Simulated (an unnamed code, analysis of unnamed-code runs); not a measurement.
# A defect in a sheet: Mg_Sn in monolayer SrSn2As2, part 2 of 3

Question: what does Mg_Sn cost in monolayer SrSn2As2, which spin state does it take, and where do its states lie against the vacuum level? Model: a cell of 45 host atoms with 1 Sn taken out and 1 Mg put in, with vacuum above and below.

unnamed code; plane-wave PAW DFT, PBE; supercells relaxed in a periodic cell with vacuum, the primitive cell and the final single points with the Coulomb interaction cut along the normal.

So far. Step 4 (Band edges against the vacuum level): The band edges were searched for over the zone, on the density of this mesh. The valence top lies 4.29 eV and the conduction bottom 3.41 eV below the vacuum level: a gap of 0.88 eV.

### 5. Relaxing the neutral defect

Level of this step: plane-wave PAW DFT, PBE, fully periodic cell with vacuum; relaxation of a defect in a monolayer at fixed charge, a uniform background where charged (unnamed code).

Atoms start from random displacements, so no symmetry is imposed. The relaxation runs in a plain periodic cell, 21 Å high against 41 Å with the cut-off, with 14 Å between the perfect sheet and its image; that is cheaper, but a defect with a dipole feels the field of its images there.

q0.relax/input.yaml

```yaml
crystal:
  lattice:
    - [12.54663587, 0.0, 0.0]
    - [-6.27331794, 10.8657054, 0.0]
    - [0.0, 0.0, 21.0]
  atoms:
    - { symbol: Sr, position: [0.22222222, 0.11111111, 0.5] }
    - { symbol: Sn, position: [0.0, 0.0, 0.33550734] }
    - { symbol: Sn, position: [0.11111111, 0.22222222, 0.66449266] }
    - { symbol: As, position: [0.33333333, 0.0, 0.59593144] }
    - { symbol: As, position: [0.11111111, 0.22222222, 0.40406856] }
    - { symbol: Sr, position: [0.22222222, 0.44444444, 0.5] }
    - { symbol: Sn, position: [0.0, 0.33333333, 0.33550734] }
    - { symbol: Sn, position: [0.11111111, 0.55555556, 0.66449266] }
    - { symbol: As, position: [0.33333333, 0.33333333, 0.59593144] }
    - { symbol: As, position: [0.11111111, 0.55555556, 0.40406856] }
    - { symbol: Sr, position: [0.22222222, 0.77777778, 0.5] }
    - { symbol: Sn, position: [0.0, 0.66666667, 0.33550734] }
    - { symbol: Sn, position: [0.11111111, 0.88888889, 0.66449266] }
    - { symbol: As, position: [0.33333333, 0.66666667, 0.59593144] }
    - { symbol: As, position: [0.11111111, 0.88888889, 0.40406856] }
    - { symbol: Sr, position: [0.55555556, 0.11111111, 0.5] }
    - { symbol: Sn, position: [0.33333333, 0.0, 0.33550734] }
    - { symbol: Sn, position: [0.44444444, 0.22222222, 0.66449266] }
    - { symbol: As, position: [0.66666667, 0.0, 0.59593144] }
    - { symbol: As, position: [0.44444444, 0.22222222, 0.40406856] }
    - { symbol: Sr, position: [0.55555556, 0.44444444, 0.5] }
    - { symbol: Sn, position: [0.33333333, 0.33333333, 0.33550734] }
    - { symbol: Mg, position: [0.44444444, 0.55555556, 0.66449266] }
    - { symbol: As, position: [0.66666667, 0.33333333, 0.59593144] }
    - { symbol: As, position: [0.44444444, 0.55555556, 0.40406856] }
    - { symbol: Sr, position: [0.55555556, 0.77777778, 0.5] }
    - { symbol: Sn, position: [0.33333333, 0.66666667, 0.33550734] }
    - { symbol: Sn, position: [0.44444444, 0.88888889, 0.66449266] }
    - { symbol: As, position: [0.66666667, 0.66666667, 0.59593144] }
    - { symbol: As, position: [0.44444444, 0.88888889, 0.40406856] }
    - { symbol: Sr, position: [0.88888889, 0.11111111, 0.5] }
    - { symbol: Sn, position: [0.66666667, 0.0, 0.33550734] }
    - { symbol: Sn, position: [0.77777778, 0.22222222, 0.66449266] }
    - { symbol: As, position: [1.0, 0.0, 0.59593144] }
    - { symbol: As, position: [0.77777778, 0.22222222, 0.40406856] }
    - { symbol: Sr, position: [0.88888889, 0.44444444, 0.5] }
    - { symbol: Sn, position: [0.66666667, 0.33333333, 0.33550734] }
    - { symbol: Sn, position: [0.77777778, 0.55555556, 0.66449266] }
    - { symbol: As, position: [1.0, 0.33333333, 0.59593144] }
    - { symbol: As, position: [0.77777778, 0.55555556, 0.40406856] }
    - { symbol: Sr, position: [0.88888889, 0.77777778, 0.5] }
    - { symbol: Sn, position: [0.66666667, 0.66666667, 0.33550734] }
    - { symbol: Sn, position: [0.77777778, 0.88888889, 0.66449266] }
    - { symbol: As, position: [1.0, 0.66666667, 0.59593144] }
    - { symbol: As, position: [0.77777778, 0.88888889, 0.40406856] }
basis:
  ecutwfc: 420
  xc_grid: 2
hamiltonian:
  xc: pbe
kpoints:
  mp_grid: { grid: [2, 2, 1] }
scf:
  occupations: { method: fixed }
  max_iter: 60
output:
  forces: true
relax:
  f_tol: 0.03
  max_steps: 80
  random_displacement: { amplitude: 0.05, seed: 5970 }
```

Launch:

```
> dft run input.yaml --threads 4 --pin off --max-ram 10362MiB --backend cpu --events-out ev --progress --plain --runs-dir out
```

Numbers of over 12 decimals in the logs are rounded to 6 here.

Log:

```text
[...]
Crystal: 45 atoms, lattice volume = 2862.889 Å³
Basis set: ecut = 420 eV, 55943 PW (Γ), exchange–correlation on 180×180×288 points (8 copies of the dense FFT grid, shifted against one another)
Bands: 365, of which v1, the nominal top of the filled ones, is band 304 counted from 1 (303 counted from 0)
Symmetry: 1 space group operations
k-points: 4
[...]
SCF iter   1: F=—  HF=-223665.611597 eV  |F-HF|=—  |Δ(HF+E_count)|=         —  Δρ=1.47e-3  dr2=3.43e-1  ethr=1.77e-3  ⟨swp⟩=6.0  Hψ=4696  notcnv=0  defer=233
[...]
SCF iter   7: F=-223665.576868 eV  HF=-223665.576866 eV  |F-HF|=2.24e-6  |Δ(HF+E_count)|=   3.44e-5  Δρ=1.39e-5  dr2=1.40e-5  ethr=3.70e-9  ⟨swp⟩=5.0  Hψ=5232  notcnv=0
SCF 1 converged in 7 iterations: F = -223665.576868 eV  dr2 = 1.40e-5
[...]
relax step   1: F+E_penalty+E_count = -223665.57686827 eV  Δ(F+E_penalty+E_count) = +0.000e0 eV  max|allowed force component| = 1.756e0 eV/Å  Δτ_max = 0.0000 Å  (7 SCF iters, dr2 threshold 2.25e-5 eV, accepted)
[...]
relax step   2: F+E_penalty+E_count = -223666.17641162 eV  Δ(F+E_penalty+E_count) = -5.995e-1 eV  max|allowed force component| = 1.080e0 eV/Å  Δτ_max = 0.1910 Å  (6 SCF iters, dr2 threshold 1.00e-4 eV, accepted)
relax step   3: F+E_penalty+E_count = -223666.37246948 eV  Δ(F+E_penalty+E_count) = -1.961e-1 eV  max|allowed force component| = 6.389e-1 eV/Å  Δτ_max = 0.2000 Å  (6 SCF iters, dr2 threshold 7.30e-5 eV, accepted)
relax step   4: F+E_penalty+E_count = -223666.44810685 eV  Δ(F+E_penalty+E_count) = -7.564e-2 eV  max|allowed force component| = 1.018e-1 eV/Å  Δτ_max = 0.1922 Å  (6 SCF iters, dr2 threshold 1.00e-4 eV, accepted)
relax step   5: F+E_penalty+E_count = -223666.45661039 eV  Δ(F+E_penalty+E_count) = -8.504e-3 eV  max|allowed force component| = 3.265e-2 eV/Å  Δτ_max = 0.0486 Å  (8 SCF iters, accepted)
[...]
relax step   6: F+E_penalty+E_count = -223666.45722492 eV  Δ(F+E_penalty+E_count) = -6.145e-4 eV  max|allowed force component| = 7.007e-3 eV/Å  Δτ_max = 0.0234 Å  (8 SCF iters, accepted)
SCF converged after 8 iterations
Free energy (F): -223666.457225 eV
[...]
Internal energy: -223666.457225 eV  (E = F + TS)
E sigma→0 (E₀):  -223666.457225 eV
Fermi energy:    1.580049 eV
[...]
--- Forces (eV/Å), atoms counted from 1 ---
  atom   1  Sr     0.00008248     0.00175853    -0.00220137
  atom   2  Sn     0.00085666    -0.00052443     0.00058466
  atom   3  Sn    -0.00236620    -0.00080587     0.00115768
  [... 4 atoms left out ...]
  atom   8  Sn    -0.00109519    -0.00173106     0.00104992
  atom   9  As     0.00019121     0.00135738     0.00108695
  [... 4 atoms left out ...]
  atom  14  As     0.00080345    -0.00044440     0.00081932
  [... 3 atoms left out ...]
  atom  18  Sn     0.00207855    -0.00074229     0.00130291
  [... 4 atoms left out ...]
  atom  23  Mg     0.00048604     0.00023489     0.00700781
  [... 4 atoms left out ...]
  atom  28  Sn     0.00042489     0.00190811     0.00084467
  atom  29  As    -0.00115554    -0.00084100     0.00121134
  [... 8 atoms left out ...]
  atom  38  Sn     0.00110053    -0.00142613     0.00139484
  [... 4 atoms left out ...]
  atom  43  Sn    -0.00023623     0.00188972     0.00109950
  [... 2 atoms left out ...]
  max |Σ_I F_I| component: 1.55e-5 eV/Å
--- Relaxed structure (6 steps of the walk, 6 accepted, 0 SCFs on fresh bases) ---
  F+E_penalty+E_count = -223666.45722492 eV   max|allowed force component| = 7.007e-3 eV/Å
  atoms:
    - { symbol: Sr, position: [0.222359, 0.110902, 0.501192] }
    - { symbol: Sn, position: [0.000532, 0.000144, 0.336045] }
    - { symbol: Sn, position: [0.110029, 0.221409, 0.664824] }
    [... 4 atoms left out ...]
    - { symbol: Sn, position: [0.109998, 0.555473, 0.664825] }
    - { symbol: As, position: [0.331312, 0.328812, 0.597467] }
    [... 4 atoms left out ...]
    - { symbol: As, position: [0.331312, 0.669358, 0.597485] }
    [... 3 atoms left out ...]
    - { symbol: Sn, position: [0.445208, 0.221413, 0.664820] }
    [... 4 atoms left out ...]
    - { symbol: Mg, position: [0.444816, 0.555834, 0.633815] }
    [... 4 atoms left out ...]
    - { symbol: Sn, position: [0.445210, 0.890664, 0.664831] }
    - { symbol: As, position: [0.671855, 0.669357, 0.597478] }
    [... 8 atoms left out ...]
    - { symbol: Sn, position: [0.779282, 0.555468, 0.664818] }
    [... 4 atoms left out ...]
    - { symbol: Sn, position: [0.779265, 0.890659, 0.664827] }
    [... 2 atoms left out ...]
```

The job ended after 7.5 min (4 threads of Arm Neoverse V2, shared host; peak memory 6.5 GiB; 29 min of CPU time).

In the next tables energies count from the displaced start, and moves from the positions in the input.

Step by step:

```
step  energy less that of the first step (eV)  largest force component (eV/Å)
   1                                   0.0000                          1.7560
   2                                  -0.5995                          1.0804
   3                                  -0.7956                          0.6389
   4                                  -0.8712                          0.1018
   5                                  -0.8797                          0.0327
   6                                  -0.8804                          0.0070
```

The atoms that moved most (Å, from the sites as typed, ahead of the random displacement, the mean shift of all atoms taken out):

```
atom      dx      dy      dz  length
Mg23   0.000   0.000  -0.642   0.642
As14  -0.045   0.026   0.035   0.063
As29   0.045   0.026   0.035   0.063
 As9   0.000  -0.052   0.034   0.063
As25   0.000   0.000   0.033   0.033
 Sr1   0.000  -0.005   0.027   0.028
Sr41   0.005   0.003   0.027   0.028
Sr11  -0.005   0.003   0.027   0.028
```

The atoms nearest to the centre after the run:

```
atom  distance (Å)
Mg23         0.644
 As9         2.837
As14         2.839
As29         2.844
 Sn3         4.194
 Sn8         4.196
Sn18         4.197
Sn28         4.200
Sn38         4.202
Sn43         4.203
 Sr6         4.232
Sr21         4.235
Sr26         4.236
```

With the common shift of the atoms taken out, the largest displacement is 0.64 Å, and the sheet with its defect is 0.00 Å thicker than the perfect one.

(Part 2 of 3 ends here.)

[Logs are printed without paths, hosts, clocks, repeated set-up lines and the standing remarks that a program may print on its own settings, such as how far it seeks lower states.]

[Hosts, paths, dates, database ids (printed as entryN), source tags and the programs' standing remarks are cut or masked in the printed files.]

[Maps of the electrostatic potential energy from the unnamed code leave out the sawtooth potential of an applied field or a dipole correction, so their vacuum need not be flat.]
